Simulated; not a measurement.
# CsYbCl3 (Pm-3m): a soft mode frozen in, part 3 of 3

Aim: this structure of CsYbCl3 (Pm-3m) is to be tested for unstable modes, and one is followed downhill.

DFT PBEsol+U, scalar-relativistic, plane waves, PAW.

So far. Step 5 (Energy along the mode, all amplitudes (two of the runs …): The lowest of the steps tried is at 0.32 Å, 1.15 meV/atom below the parent; the bottom of the well need not coincide with a step. Step 7 (The new phase in its own primitive cell): The largest force component left is 0.25 meV/Å and the pressure is 0.005 GPa, within the tolerances set. The cell now holds 30.88 Å³/atom. The relaxed cell has a = 7.555, c = 10.819 Å (conventional setting).

**8. Modes of the new phase**

A relaxed structure may still be a saddle point, so its zone-centre modes are computed. The response to a homogeneous field gives the Born charges and the dielectric tensor.

input.yaml

```yaml
crystal:
  lattice:
    - [-3.7775708454, 3.7775708454, 5.409582228]
    - [3.7775708454, -3.7775708454, 5.409582228]
    - [3.7775708454, 3.7775708454, -5.409582228]
  atoms:
    - { symbol: Cs, position: [0.25, 0.75, 0.5] }
    - { symbol: Cs, position: [0.75, 0.25, 0.5] }
    - { symbol: Yb, position: [0.0, 0.0, 0.0] }
    - { symbol: Yb, position: [0.5, 0.5, 0.0] }
    - { symbol: Cl, position: [0.2849603511, 0.7849603511, 0.0699207022] }
    - { symbol: Cl, position: [0.7150396489, 0.2150396489, 0.9300792978] }
    - { symbol: Cl, position: [0.25, 0.25, 0.0] }
    - { symbol: Cl, position: [0.75, 0.75, 0.0] }
    - { symbol: Cl, position: [0.7849603511, 0.7150396489, 0.5] }
    - { symbol: Cl, position: [0.2150396489, 0.2849603511, 0.5] }
kpoints:
  mp_grid: { grid: [4, 4, 4] }
hamiltonian:
  xc: pbesol
  hubbard: { sites: [{ species: Yb, l: f, u_eff: 6.0 }] }
scf:
  occupations: { method: fixed }
  convergence: { dr2_threshold: 1.0e-10 }
output:
  eigenvalues: true
phonons:
  method: dfpt
  dielectric: true
  rigid_motions: translations
```

Command:

```console
$ dft run input.yaml --threads 8 --pin off --max-ram 14336MiB --backend cpu --events-out ev --progress --plain --runs-dir out
```

Numbers of over 12 decimals in the logs are rounded to 6 here.

The program printed:

```text
[...]
Crystal: 10 atoms, lattice volume = 308.780 Å³
Basis set: ecut = 420 eV, 6019 PW (Γ), exchange–correlation on 108×108×108 points (8 copies of the dense FFT grid, shifted against one another)
Bands: 65, of which v1, the nominal top of the filled ones, is band 54 counted from 1 (53 counted from 0)
Symmetry: 16 space group operations
k-points: 36 of 64 (irreducible under 1 space group operation, time reversal used)
[...]
SCF iter   1: F=—  HF=-44914.109053 eV  |F-HF|=—  |Δ(HF+E_count)|=         —  Δρ=4.08e-2  dr2=7.10e0  ethr=3.10e-3  ⟨swp⟩=7.2  Hψ=8154  notcnv=0  defer=202
[...]
SCF iter  13: F=-44911.292162 eV  HF=-44911.292162 eV  |F-HF|=1.46e-11  |Δ(HF+E_count)|=  1.16e-10  Δρ=7.20e-8  dr2=1.78e-11  ethr=1.00e-12  ⟨swp⟩=21.3  Hψ=20635  notcnv=0
SCF 1 converged in 13 iterations: F = -44911.292162 eV  dr2 = 1.78e-11
[...]
NSCF: frozen V_eff on 3 k-points
[...]
DFPT response loops at Γ: preconditioner auto → Resta (q_TF=auto, 2.290 Å⁻¹)  ε∞=4.4 (no band partly filled); β = 1.00, the filter's whole step (`scf.mixing.beta` (0.50) is not read by the response loops at its default; to damp them type it under 1.00, their step now; it binds the ground state too); Broyden in place of MSR1
SCF converged after 13 iterations
Free energy (F): -44911.292162 eV
[...]
Internal energy: -44911.292162 eV  (E = F + TS)
E sigma→0 (E₀):  -44911.292162 eV
Fermi energy:    5.233014 eV
[...]
--- Band table (eV; the first three rows and the last of 36) ---
  k-point 0: bands = [... 50 lower, 5.0847, 5.2303, 5.2330, 5.2330, 8.3775, 8.8701, 8.8701, 9.0122, ... 7 higher]
  k-point 1: bands = [... 50 lower, 5.0845, 5.1293, 5.2018, 5.2032, 9.0200, 9.1147, 9.5065, 9.5968, ... 7 higher]
  k-point 2: bands = [... 50 lower, 5.0929, 5.0951, 5.1883, 5.1894, 9.2156, 9.9961, 10.2149, 10.2583, ... 7 higher]
  k-point 35: bands = [... 50 lower, 5.0862, 5.0883, 5.1938, 5.1938, 9.3392, 10.0695, 10.0844, 10.1773, ... 7 higher]
Occupation matrices written to <dir>
[...]
k mesh reduced under 1 symmetry operation, with k and −k counted as one. Each operation leaves every solved perturbation unchanged. A smaller set is not considered because the run has a Hubbard term
  ASR residual: 8.888e-5 → 0.000e0 eV/Å²; symmetrization residual: 1.240e-7 eV/Å²
  ASR residual per site (eV/Å²): 7.69e-6 7.69e-6 8.89e-5 8.89e-5 4.10e-5 4.10e-5 4.85e-5 4.85e-5 4.10e-5 4.10e-5
  Γ frequencies (cm⁻¹): 0.00 0.00 0.00 20.64 20.64 42.32 42.32 43.23 43.23 48.29 49.47 51.56 67.72 67.72 76.52 78.75 78.75 85.64 107.49 109.62 109.62 112.72 113.08 113.08 220.59 222.71 224.94 227.21 227.21 268.05
  ε∞ (high-frequency dielectric tensor):
        3.011505     0.000000     0.000000
        0.000000     3.011505     0.000000
        0.000000    -0.000000     3.038343
  ε⁰ (static dielectric tensor: ions relaxed, cell fixed):
       10.092454    -0.000000     0.000000
       -0.000000    10.092454    -0.000000
        0.000000    -0.000000     8.327982
  ε⁰ − ε∞ (ionic part):
        7.080949    -0.000000     0.000000
       -0.000000     7.080949    -0.000000
        0.000000    -0.000000     5.289640
  softest optical mode at Γ: 20.64 cm⁻¹; the repairs (sum rule, projections) moved no ω² at Γ by more than (0.63 cm⁻¹)²
  Born effective charges Z* (e; rows j = field, columns β = displacement):
    site 0:
         1.31741   -0.00000    0.00000
        -0.00000    1.31741   -0.00000
         0.00000    0.00000    1.38524
    site 1:
         1.31741   -0.00000    0.00000
        -0.00000    1.31741    0.00000
         0.00000    0.00000    1.38524
    site 2:
         2.44903   -0.06575    0.00000
         0.06575    2.44903   -0.00000
         0.00000    0.00000    2.45493
    site 3:
         2.44903    0.06575    0.00000
        -0.06575    2.44903   -0.00000
         0.00000    0.00000    2.45493
    site 4:
        -1.42592    0.51298    0.00000
         0.51298   -1.42592   -0.00000
        -0.00000   -0.00000   -0.93545
    site 5:
        -1.42592    0.51298    0.00000
         0.51298   -1.42592   -0.00000
         0.00000    0.00000   -0.93545
    site 6:
        -0.91460   -0.00000    0.00000
        -0.00000   -0.91460   -0.00000
         0.00000   -0.00000   -1.96927
    site 7:
        -0.91460   -0.00000    0.00000
        -0.00000   -0.91460    0.00000
         0.00000   -0.00000   -1.96927
    site 8:
        -1.42592   -0.51298    0.00000
        -0.51298   -1.42592   -0.00000
        -0.00000   -0.00000   -0.93545
    site 9:
        -1.42592   -0.51298    0.00000
        -0.51298   -1.42592   -0.00000
         0.00000    0.00000   -0.93545
  Z* charge neutrality: 7.644e-5 e pre-enforcement
  k-mesh period / interband length: 30.2 Å / 1.43 Å = 21.15 at k = (0.0000, 0.0000, 0.0000), direct gap 3.145 eV — 14 or more, which is no proof of convergence
  optical modes at Γ without the LO–TO term, one row a degenerate level:
      ω (cm⁻¹)  modes    IR ((D/Å)²/amu)
         20.64      2             0.0000
[...]
optical modes at Γ + LO–TO along q̂ = [1.0000, 0.0000, 0.0000]:
      ω (cm⁻¹)  modes    IR ((D/Å)²/amu)
[...]
optical modes at Γ + LO–TO along q̂ = [0.0000, 1.0000, 0.0000]:
      ω (cm⁻¹)  modes    IR ((D/Å)²/amu)
[...]
optical modes at Γ + LO–TO along q̂ = [0.0000, 0.0000, 1.0000]:
      ω (cm⁻¹)  modes    IR ((D/Å)²/amu)
[...]
76.52      1             0.0000
         78.75      2             5.8509
        107.49      1             0.0000
        109.62      2             0.0000
        112.72      1             0.0000
        113.08      2             0.8131
        121.35      1             2.3609
        220.59      1             0.0000
        222.71      1             0.0000
        227.21      2            10.3033
        254.67      1             7.2157
        268.05      1             0.0000
```

It took 2 min on 8 threads of Intel Xeon Platinum 8559C (Emerald Rapids), shared host; peak memory 6.8 GiB; 14 min of CPU time.

This step gave:

| Property | Result |
| --- | --- |
| sum-rule residual before enforcement | 8.89e-5 eV/Å² |
| miss of the charge sum rule | 7.64e-5 e |
| point group | 4/mmm |
| highest optical mode at the zone centre (no LO-TO term) | 268.1 cm⁻¹ |
| lowest optical zone-centre mode | 20.64 cm⁻¹ |
| mean high-frequency dielectric constant | 3.020 |
| largest Born charge (third of the trace) | 2.451 e |
| mean static dielectric constant | 9.504 |
| top of the zone-centre spectrum with the field | 268.1 cm⁻¹ |

Without the LO-TO term. Patterns of degenerate modes are one choice out of their space. The modes at Γ (shares of kinetic energy by element, %):

| mode | frequency (cm⁻¹) | symmetry | Cs % | Yb % | Cl % |
| --- | --- | --- | --- | --- | --- |
| 1 | 0.0 | acoustic | 32 | 42 | 26 |
| 2 | 0.0 | acoustic | 32 | 42 | 26 |
| 3 | 0.0 | acoustic | 32 | 42 | 26 |
| 4 | 20.6 | Eg | 18 | 0 | 82 |
| 5 | 20.6 | Eg | 18 | 0 | 82 |
| 6 | 42.3 | Eu | 66 | 21 | 13 |
| 7 | 42.3 | Eu | 66 | 21 | 13 |
| 8 | 43.2 | Eg | 82 | 0 | 18 |
| 9 | 43.2 | Eg | 82 | 0 | 18 |
| 10 | 48.3 | B2g | 100 | 0 | 0 |
| 11 | 49.5 | A1g | 0 | 0 | 100 |
| 12 | 51.6 | A2u | 64 | 32 | 5 |
| 13 | 67.7 | Eu | 1 | 5 | 94 |
| 14 | 67.7 | Eu | 1 | 5 | 94 |
| 15 | 76.5 | B1u | 0 | 0 | 100 |
| 16 | 78.8 | Eu | 0 | 32 | 67 |
| 17 | 78.8 | Eu | 0 | 32 | 67 |
| 18 | 85.6 | A2u | 4 | 16 | 80 |
| 19 | 107.5 | A1u | 0 | 100 | 0 |
| 20 | 109.6 | Eg | 0 | 0 | 100 |
| 21 | 109.6 | Eg | 0 | 0 | 100 |
| 22 | 112.7 | B2g | 0 | 0 | 100 |
| 23 | 113.1 | Eu | 0 | 89 | 11 |
| 24 | 113.1 | Eu | 0 | 89 | 11 |
| 25 | 220.6 | A2g | 0 | 0 | 100 |
| 26 | 222.7 | B1g | 0 | 0 | 100 |
| 27 | 224.9 | A2u | 0 | 10 | 90 |
| 28 | 227.2 | Eu | 0 | 11 | 89 |
| 29 | 227.2 | Eu | 0 | 11 | 89 |
| 30 | 268.1 | A2g | 0 | 0 | 100 |

Displacements in mode 4 (20.6 cm⁻¹), the largest set to 1:
```
Cs1  0.01  0.32  0.00
Cs2 -0.01 -0.32  0.00
Yb3  0.00  0.00  0.00
Yb4  0.00  0.00  0.00
Cl5  0.00  0.00 -0.65
Cl6  0.00  0.00  0.65
Cl7 -0.04  1.00  0.00
Cl8  0.04 -1.00  0.00
Cl9  0.00  0.00  0.59
Cl10 0.00  0.00 -0.59
```

Displacements in mode 30 (268.1 cm⁻¹), the largest set to 1:
```
Cs1  0.00  0.00  0.00
Cs2  0.00  0.00  0.00
Yb3  0.00  0.00  0.00
Yb4  0.00  0.00  0.00
Cl5 -0.73  0.73  0.00
Cl6  0.73 -0.73  0.00
Cl7  0.00  0.00  1.00
Cl8  0.00  0.00 -1.00
Cl9 -0.73 -0.73  0.00
Cl10 0.73  0.73  0.00
```

Optical modes at the zone centre, without and with the macroscopic field of the longitudinal modes; each column is sorted by frequency, so a row need not hold one and the same mode. Modes with and without the field, by row:

```
rank among optical modes  no field (cm⁻¹)  q along (1, 0, 0) (cm⁻¹)  q along (0, 0, 1) (cm⁻¹)
                       1             20.6                      20.6                      20.6
                       2             20.6                      20.6                      20.6
                       3             42.3                      42.3                      42.3
                       4             42.3                      43.2                      42.3
                       5             43.2                      43.2                      43.2
                       6             43.2                      48.3                      43.2
                       7             48.3                      48.3                      48.3
                       8             49.5                      49.5                      49.5
                       9             51.6                      51.6                      53.2
                      10             67.7                      67.7                      67.7
                      11             67.7                      67.9                      67.7
                      12             76.5                      76.5                      76.5
                      13             78.8                      78.8                      78.8
                      14             78.8                      85.6                      78.8
                      15             85.6                     103.1                     107.5
                      16            107.5                     107.5                     109.6
                      17            109.6                     109.6                     109.6
                      18            109.6                     109.6                     112.7
                      19            112.7                     112.7                     113.1
                      20            113.1                     113.1                     113.1
                      21            113.1                     122.5                     121.3
                      22            220.6                     220.6                     220.6
                      23            222.7                     222.7                     222.7
                      24            224.9                     224.9                     227.2
                      25            227.2                     227.2                     227.2
                      26            227.2                     256.3                     254.7
                      27            268.1                     268.1                     268.1
```

Born charge (rows field, columns displacement) (e), principal values of the symmetric part by kind of site:

| atom | atoms with these values | low | middle | high | mean |
| --- | --- | --- | --- | --- | --- |
| Cs1 | 2 | 1.32 | 1.32 | 1.39 | 1.34 |
| Yb3 | 2 | 2.45 | 2.45 | 2.45 | 2.45 |
| Cl5 | 4 | -1.94 | -0.94 | -0.91 | -1.26 |
| Cl7 | 2 | -1.97 | -0.91 | -0.91 | -1.27 |

In full for Yb3:

```
 2.45 -0.07  0.00
 0.07  2.45  0.00
 0.00  0.00  2.45
```

High-frequency dielectric tensor:

```
3.01 0.00 0.00
0.00 3.01 0.00
0.00 0.00 3.04
```

Static dielectric tensor (ions relaxed, fixed cell):

```
10.09  0.00  0.00
 0.00 10.09  0.00
 0.00  0.00  8.33
```

Transverse modes. Lines of the infrared spectrum (strongest = 100):

```
position (cm⁻¹)  lines merged  relative intensity
             21             1                 0.0
             42             1                  14
             43             1                 0.0
             48             1                 0.0
             50             1                 0.0
             52             1                 2.5
             68             1                 1.0
             76             1                 0.0
             79             1                  57
             86             1                  40
            108             1                 0.0
            110             1                 0.0
            113             2                 7.9
            221             1                 0.0
            223             1                 0.0
            225             1                  50
            227             1                 100
            268             1                 0.0
```

Before it was imposed, the acoustic sum rule was missed by 8.9e-5 eV/Å² and the charge sum rule by 7.6e-5 e. Small misses are needed for a sound result but don't prove that mesh and cutoff are converged. The lowest optical mode is real, 20.6 cm⁻¹.

**9. Results**

| Item | Value |
| --- | --- |
| unstable mode of the parent | q = (-0.5, -0.5, -0.5), 30i cm⁻¹ |
| depth at the lowest point sampled | 1.15 meV/atom |
| largest atomic shift at that point | 0.32 Å |
| space group reached (within 0.01 Å) | I4/mcm |
| energy gained over the parent (first relaxation, on the mesh of the frozen mode) | 1.59 meV/atom |
| volume per atom, phase reached | 30.9 Å³ |
| gap on the k-mesh, phase reached | 3.14 eV |
| lowest optical zone-centre mode, phase reached | 20.6 cm⁻¹ |
| highest optical mode at the zone centre (no LO-TO term), phase reached | 268 cm⁻¹ |

**Reading.** Along this mode the structure falls into I4/mcm, 1.59 meV/atom below the parent. At the parent's cell the well is 1.148 meV/atom deep on the steps tried, with its lowest point at a shift of 0.32 Å. Relaxing atoms and cell changes the gain by +0.44 meV/atom against the lowest step (energies at zero smearing). The new phase has no imaginary mode at the zone centre of its cell; other wavevectors were not checked. Of the 3 patterns followed to their end from this parent, this one reaches the lowest energy. Another end point lies within 1 meV/atom; how such a difference moves with mesh and cutoff was not tested. Each path keeps the symmetry of its pattern, so a lower phase may lie along a pattern not tried. Spin-orbit coupling is left out, which can matter for the heavy elements here.

[Logs are printed without paths, hosts, clocks, repeated set-up lines and the standing remarks that a program may print on its own settings, such as how far it seeks lower states.]

[Hosts, paths, dates, database ids (printed as entryN), source tags and the programs' standing remarks are cut or masked in the printed files.]
